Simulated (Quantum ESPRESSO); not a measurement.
# Band extrema and thermoelectric coefficients of AgCl (Chlorargyrite), part 2 of 4

Aim: where do the bands of AgCl (Chlorargyrite) have their extrema, how heavy are electrons and holes, and what Seebeck coefficient follows?

Quantum ESPRESSO 7.5; DFT LDA, scalar-relativistic, plane waves, PseudoDojo norm-conserving pseudopotentials.

So far, gap on the ground-state mesh (eV): step 2 (a first look on a coarse mesh) 0.612.

The database entry behind the starting cell differs from later determinations by our own check (an axis about 1.4 % short against later determinations), so it need not match the best structure at ambient conditions.

### 3. Ground state

The self-consistent density of the unstrained cell, on which its band runs build.

Contents of scf.in:

```
&CONTROL
  calculation = 'scf'
  prefix      = 'x'
  outdir      = './tmp'
  pseudo_dir  = './pseudo'
  tprnfor     = .true.
  tstress     = .true.
/
&SYSTEM
  ibrav       = 0
  nat         = 2
  ntyp        = 2
  ecutwfc     = 86.0
  occupations = 'fixed'
  nbnd        = 15
/
&ELECTRONS
  conv_thr         = 1.0d-12
  mixing_beta      = 0.7
  electron_maxstep = 100
/
ATOMIC_SPECIES
 Ag    107.8682  Ag.upf
 Cl     35.4500  Cl.upf
CELL_PARAMETERS angstrom
     0.000000000    2.735000000    2.735000000
     2.735000000    0.000000000    2.735000000
     2.735000000    2.735000000    0.000000000
ATOMIC_POSITIONS crystal
 Ag     0.000000000   0.000000000   0.000000000
 Cl     0.500000000   0.500000000   0.500000000
K_POINTS automatic
 8 8 8 0 0 0
```

Command:

```
OMP_NUM_THREADS=1 mpirun -n 8 pw.x -nk 8 -in scf.in > scf.out
```

The program printed:

```text
[banner, memory and clock lines left out]
Program PWSCF v.7.5

     Message from routine setup:
     using ibrav=0 with symmetry is DISCOURAGED, use correct ibrav instead

     G-vector sticks info

     bravais-lattice index     =            0
     lattice parameter (alat)  =       7.3092  a.u.
     unit-cell volume          =     276.1205 (a.u.)^3
     number of atoms/cell      =            2
     number of atomic types    =            2
     number of electrons       =        26.00
     number of Kohn-Sham states=           15
     kinetic-energy cutoff     =      86.0000  Ry
     charge density cutoff     =     344.0000  Ry
     scf convergence threshold =      1.0E-12
     mixing beta               =       0.7000
     number of iterations used =            8  plain     mixing
     Exchange-correlation= SLA  PW   NOGX NOGC
                           (   1   4   0   0   0   0   0)

     celldm(1)=   7.309223  celldm(2)=   0.000000  celldm(3)=   0.000000
     celldm(4)=   0.000000  celldm(5)=   0.000000  celldm(6)=   0.000000

     crystal axes: (cart. coord. in units of alat)
               a(1) = (   0.000000   0.707107   0.707107 )
               a(2) = (   0.707107   0.000000   0.707107 )
               a(3) = (   0.707107   0.707107   0.000000 )

     reciprocal axes: (cart. coord. in units 2 pi/alat)
               b(1) = ( -0.707107  0.707107  0.707107 )
               b(2) = (  0.707107 -0.707107  0.707107 )
               b(3) = (  0.707107  0.707107 -0.707107 )

     PseudoPot. # 1 for Ag read from file:
     ./pseudo/Ag.upf
     Pseudo is Norm-conserving + core correction, Zval = 19.0
     Using radial grid of 1484 points,  6 beta functions with:
                l(1) =   0
                l(2) =   0
                l(3) =   1
                l(4) =   1
                l(5) =   2
                l(6) =   2

     PseudoPot. # 2 for Cl read from file:
     ./pseudo/Cl.upf
     Pseudo is Norm-conserving + core correction, Zval =  7.0
     Using radial grid of 1016 points,  6 beta functions with:
                l(1) =   0
                l(2) =   0
                l(3) =   1
                l(4) =   1
                l(5) =   2
                l(6) =   2

     atomic species   valence    mass     pseudopotential
     Ag               19.00   107.86820     Ag( 1.00)
     Cl                7.00    35.45000     Cl( 1.00)

     48 Sym. Ops., with inversion, found

   Cartesian axes

     site n.     atom                  positions (alat units)
         1        Ag     tau(   1) = (   0.0000000   0.0000000   0.0000000  )
         2        Cl     tau(   2) = (   0.7071068   0.7071068   0.7071068  )

     number of k points=    29
                       cart. coord. in units 2pi/alat
        k(    1) = (   0.0000000   0.0000000   0.0000000), wk =   0.0039062
        k(    2) = (   0.0883883   0.0883883  -0.0883883), wk =   0.0312500
        k(    3) = (   0.1767767   0.1767767  -0.1767767), wk =   0.0312500
        k(    4) = (   0.2651650   0.2651650  -0.2651650), wk =   0.0312500
        k(    5) = (  -0.3535534  -0.3535534   0.3535534), wk =   0.0156250
        k(    6) = (   0.1767767   0.0000000   0.0000000), wk =   0.0234375
        k(    7) = (   0.2651650   0.0883883  -0.0883883), wk =   0.0937500
        k(    8) = (   0.3535534   0.1767767  -0.1767767), wk =   0.0937500
        k(    9) = (  -0.2651650  -0.4419417   0.4419417), wk =   0.0937500
        k(   10) = (  -0.1767767  -0.3535534   0.3535534), wk =   0.0937500
        k(   11) = (  -0.0883883  -0.2651650   0.2651650), wk =   0.0937500
        k(   12) = (   0.0000000  -0.1767767   0.1767767), wk =   0.0468750
        k(   13) = (   0.3535534   0.0000000   0.0000000), wk =   0.0234375
        k(   14) = (   0.4419417   0.0883883  -0.0883883), wk =   0.0937500
        k(   15) = (  -0.1767767  -0.5303301   0.5303301), wk =   0.0937500
        k(   16) = (  -0.0883883  -0.4419417   0.4419417), wk =   0.0937500
[...]
k(   22) = (   0.3535534   0.1767767   0.0000000), wk =   0.0937500
        k(   23) = (  -0.2651650  -0.4419417   0.6187184), wk =   0.1875000
        k(   24) = (  -0.1767767  -0.3535534   0.5303301), wk =   0.0937500
        k(   25) = (  -0.1767767  -0.5303301   0.7071068), wk =   0.0937500
        k(   26) = (  -0.0883883  -0.4419417   0.6187184), wk =   0.1875000
        k(   27) = (   0.0000000  -0.3535534   0.5303301), wk =   0.0937500
        k(   28) = (  -0.7071068   0.1767767  -0.0000000), wk =   0.0468750
        k(   29) = (  -0.7071068   0.3535534   0.0000000), wk =   0.0234375

     Dense  grid:    29795 G-vectors     FFT dimensions: (  45,  45,  45)

     Initial potential from superposition of free atoms

     starting charge      25.9997, renormalised to      26.0000
     Starting wfcs are   14 randomized atomic wfcs +    1 random wfcs

     per-process dynamical memory:    24.5 Mb

     Self-consistent Calculation

     iteration #  1     ecut=    86.00 Ry     beta= 0.70
     Davidson diagonalization with overlap
     ethr =  1.00E-02,  avg # of iterations =  3.6

     Threshold (ethr) on eigenvalues was too large:
     Diagonalizing with lowered threshold

     Davidson diagonalization with overlap
     ethr =  1.29E-04,  avg # of iterations =  4.1

     total energy              =    -342.80762375 Ry
     estimated scf accuracy    <       0.03457163 Ry

     iteration #  2     ecut=    86.00 Ry     beta= 0.70
     Davidson diagonalization with overlap
     ethr =  1.33E-04,  avg # of iterations =  2.3

     total energy              =    -342.81737655 Ry
     estimated scf accuracy    <       0.02998530 Ry

     iteration #  3     ecut=    86.00 Ry     beta= 0.70
     Davidson diagonalization with overlap
     ethr =  1.15E-04,  avg # of iterations =  2.0

     total energy              =    -342.82355602 Ry
     estimated scf accuracy    <       0.00015745 Ry

     iteration #  4     ecut=    86.00 Ry     beta= 0.70
     Davidson diagonalization with overlap
     ethr =  6.06E-07,  avg # of iterations =  3.2

     total energy              =    -342.82360402 Ry
     estimated scf accuracy    <       0.00002567 Ry

     iteration #  5     ecut=    86.00 Ry     beta= 0.70
     Davidson diagonalization with overlap
     ethr =  9.87E-08,  avg # of iterations =  2.0

     total energy              =    -342.82360789 Ry
     estimated scf accuracy    <       0.00000162 Ry

     iteration #  6     ecut=    86.00 Ry     beta= 0.70
     Davidson diagonalization with overlap
     ethr =  6.22E-09,  avg # of iterations =  2.4

     total energy              =    -342.82360842 Ry
     estimated scf accuracy    <       0.00000011 Ry

     iteration #  7     ecut=    86.00 Ry     beta= 0.70
     Davidson diagonalization with overlap
     ethr =  4.07E-10,  avg # of iterations =  2.6

     total energy              =    -342.82360845 Ry
     estimated scf accuracy    <          2.7E-09 Ry

     iteration #  8     ecut=    86.00 Ry     beta= 0.70
     Davidson diagonalization with overlap
     ethr =  1.02E-11,  avg # of iterations =  2.7

     total energy              =    -342.82360845 Ry
     estimated scf accuracy    <          1.8E-10 Ry

     iteration #  9     ecut=    86.00 Ry     beta= 0.70
     Davidson diagonalization with overlap
     ethr =  6.78E-13,  avg # of iterations =  2.6

     total energy              =    -342.82360845 Ry
     estimated scf accuracy    <          4.2E-12 Ry

     iteration # 10     ecut=    86.00 Ry     beta= 0.70
     Davidson diagonalization with overlap
     ethr =  1.00E-13,  avg # of iterations =  1.8

     End of self-consistent calculation

          k = 0.0000 0.0000 0.0000 (  3719 PWs)   bands (ev):

   -81.2086 -44.8041 -44.8041 -44.8041  -6.8018   5.8605   5.8605   5.8605
     5.9017   5.9017   6.0810   6.0810   6.0810   9.1685  19.1034

          k = 0.0884 0.0884-0.0884 (  3731 PWs)   bands (ev):

   -81.2086 -44.8046 -44.8042 -44.8042  -6.7315   5.1374   5.2049   5.2049
     5.9223   5.9223   6.1926   6.8547   6.8547   9.9413  17.7401

          k = 0.1768 0.1768-0.1768 (  3717 PWs)   bands (ev):

   -81.2085 -44.8059 -44.8044 -44.8044  -6.5534   4.0209   4.5944   4.5944
     6.0662   6.0662   6.3480   7.6768   7.6768  11.3001  16.1029

          k = 0.2652 0.2652-0.2652 (  3726 PWs)   bands (ev):

   -81.2085 -44.8072 -44.8046 -44.8046  -6.3621   3.1759   4.2056   4.2056
     6.2169   6.2169   6.5322   8.3087   8.3087  12.2243  15.2049

          k =-0.3536-0.3536 0.3536 (  3750 PWs)   bands (ev):

   -81.2084 -44.8078 -44.8047 -44.8047  -6.2783   2.8643   4.0725   4.0725
     6.2815   6.2815   6.6225   8.5558   8.5558  12.3973  15.0962

          k = 0.1768 0.0000 0.0000 (  3715 PWs)   bands (ev):

   -81.2085 -44.8046 -44.8043 -44.8043  -6.7107   4.6237   5.5090   5.5090
     5.8038   5.9326   6.4386   6.4386   6.8308  10.2613  18.0504

          k = 0.2652 0.0884-0.0884 (  3715 PWs)   bands (ev):

   -81.2085 -44.8056 -44.8045 -44.8045  -6.5755   4.0051   4.9122   4.9955
     5.8824   6.0847   6.4289   6.9484   7.4813  11.3951  16.2888

          k = 0.3536 0.1768-0.1768 (  3711 PWs)   bands (ev):

   -81.2085 -44.8068 -44.8047 -44.8047  -6.3953   3.4263   4.2994   4.4751
     6.0482   6.2433   6.5147   7.6359   8.0593  12.4287  14.8301

          k =-0.2652-0.4419 0.4419 (  3721 PWs)   bands (ev):

   -81.2084 -44.8076 -44.8050 -44.8048  -6.2774   3.0555   4.0825   4.1695
     6.2109   6.2975   6.5897   8.1541   8.2327  12.9446  14.1683

          k =-0.1768-0.3536 0.3536 (  3717 PWs)   bands (ev):

   -81.2084 -44.8074 -44.8051 -44.8047  -6.3017   3.1167   4.1113   4.2214
     6.2248   6.2580   6.5745   7.7885   8.5131  12.9314  14.3848

          k =-0.0884-0.2652 0.2652 (  3718 PWs)   bands (ev):

   -81.2085 -44.8064 -44.8049 -44.8044  -6.4511   3.6077   4.2950   4.6608
     6.0802   6.1780   6.4972   7.1807   8.2976  12.1668  15.4418

          k = 0.0000-0.1768 0.1768 (  3705 PWs)   bands (ev):

   -81.2085 -44.8053 -44.8045 -44.8042  -6.6277   4.3578   4.6863   5.1938
     5.9547   6.0572   6.5122   6.5575   7.6595  10.8990  17.0849

          k = 0.3536 0.0000 0.0000 (  3727 PWs)   bands (ev):

   -81.2085 -44.8058 -44.8048 -44.8048  -6.5060   3.7277   5.2554   5.2554
     5.6684   6.0079   6.6419   6.6419   7.0556  11.8573  15.6598

          k = 0.4419 0.0884-0.0884 (  3719 PWs)   bands (ev):

   -81.2085 -44.8066 -44.8052 -44.8051  -6.3820   3.5564   4.7587   4.8889
     5.7967   6.2350   6.5523   6.8787   7.3586  11.9810  15.3362

          k =-0.1768-0.5303 0.5303 (  3717 PWs)   bands (ev):

   -81.2084 -44.8072 -44.8056 -44.8051  -6.2743   3.5145   4.1958   4.4559
     6.0131   6.3362   6.5387   7.4078   7.4820  12.2903  14.8732

          k =-0.0884-0.4419 0.4419 (  3712 PWs)   bands (ev):

   -81.2084 -44.8071 -44.8060 -44.8050  -6.2498   3.3977   4.1740   4.2009
     6.2030   6.2772   6.5693   7.0935   8.1247  13.0784  14.3425

          k = 0.0000-0.3536 0.3536 (  3733 PWs)   bands (ev):

[...]
k = 0.5303-0.0000 0.0000 (  3720 PWs)   bands (ev):

[...]
k =-0.0884-0.6187 0.6187 (  3716 PWs)   bands (ev):

[...]
k = 0.0000-0.5303 0.5303 (  3727 PWs)   bands (ev):

[...]
k =-0.7071 0.0000 0.0000 (  3692 PWs)   bands (ev):

[...]
k = 0.3536 0.1768 0.0000 (  3711 PWs)   bands (ev):

   -81.2085 -44.8063 -44.8051 -44.8046  -6.4456   3.6210   4.5080   4.8807
     5.9682   6.1943   6.6567   6.6813   7.9220  12.2780  15.2257

          k =-0.2652-0.4419 0.6187 (  3714 PWs)   bands (ev):

   -81.2084 -44.8070 -44.8055 -44.8049  -6.3098   3.3870   4.1957   4.4550
     6.1038   6.2889   6.5683   7.1152   8.1264  12.9747  14.3781

          k =-0.1768-0.3536 0.5303 (  3702 PWs)   bands (ev):

   -81.2084 -44.8073 -44.8056 -44.8050  -6.2517   3.3132   4.1346   4.1951
     6.2065   6.2823   6.5549   7.4638   8.0026  13.3504  13.9220

          k =-0.1768-0.5303 0.7071 (  3736 PWs)   bands (ev):

   -81.2084 -44.8070 -44.8056 -44.8053  -6.2965   3.6262   4.4929   4.7386
     5.9711   6.2973   6.5591   6.6341   7.3913  11.8255  15.7195

          k =-0.0884-0.4419 0.6187 (  3726 PWs)   bands (ev):

   -81.2084 -44.8070 -44.8061 -44.8054  -6.2392   3.7948   4.1569   4.4040
     6.1240   6.3365   6.5006   6.8046   7.3840  12.3261  15.4138

          k = 0.0000-0.3536 0.5303 (  3718 PWs)   bands (ev):

   -81.2084 -44.8068 -44.8063 -44.8052  -6.2447   3.5878   4.2073   4.2777
     6.2419   6.2565   6.6001   6.7254   7.8081  12.9694  14.7690

          k =-0.7071 0.1768-0.0000 (  3732 PWs)   bands (ev):

   -81.2084 -44.8072 -44.8059 -44.8056  -6.2466   3.9452   4.4721   4.7089
     6.0133   6.3998   6.4170   6.4409   6.9205  11.3542  16.1306

          k =-0.7071 0.3536 0.0000 (  3704 PWs)   bands (ev):

   -81.2084 -44.8065 -44.8065 -44.8056  -6.2248   4.0199   4.2191   4.2191
     6.3773   6.3773   6.4172   6.4226   7.2048  12.5799  16.2133

     highest occupied, lowest unoccupied level (ev):     8.5558    9.1685

!    total energy              =    -342.82360845 Ry
     estimated scf accuracy    <          1.9E-13 Ry

     The total energy is the sum of the following terms:
     one-electron contribution =    -176.67032373 Ry
     hartree contribution      =      98.72689548 Ry
     xc contribution           =     -54.98330703 Ry
     ewald contribution        =    -209.89687317 Ry

     convergence has been achieved in  10 iterations

     Forces acting on atoms (cartesian axes, Ry/au):

     atom    1 type  1   force =     0.00000000    0.00000000   -0.00000000
     atom    2 type  2   force =    -0.00000000   -0.00000000    0.00000000

     Total force =     0.000000     Total SCF correction =     0.000000

     Computing stress (Cartesian axis) and pressure

          total   stress  (Ry/bohr**3)                   (kbar)     P=      -37.86
  -0.00025736  -0.00000000   0.00000000          -37.86       -0.00        0.00
  -0.00000000  -0.00025736   0.00000000           -0.00      -37.86        0.00
   0.00000000   0.00000000  -0.00025736            0.00        0.00      -37.86

     XML data file, charge density, pseudopotentials, collected wavefunctions
```

The job ended after 5 s (8 MPI ranks of Arm Neoverse V2, shared host; peak memory 0.08 GiB).

Numbers from this step:

- free energy: -4664.3528 eV
- energy per atom: -2332.1764 eV
- pressure: -3.786 GPa
- gap on the ground-state mesh: 0.6127 eV

At this level the gap is 0.61 eV on the k-mesh of the self-consistent run, which can miss the band edges.

(Part 2 of 4 ends here.)

[Launcher and loader lines and one remark on files are left out of these logs.]

[Logs are printed without paths, hosts, clocks, repeated set-up lines and the standing remarks that a program may print on its own settings, such as how far it seeks lower states.]

[Hosts, paths, dates, database ids (printed as entryN), source tags and the programs' standing remarks are cut or masked in the printed files.]
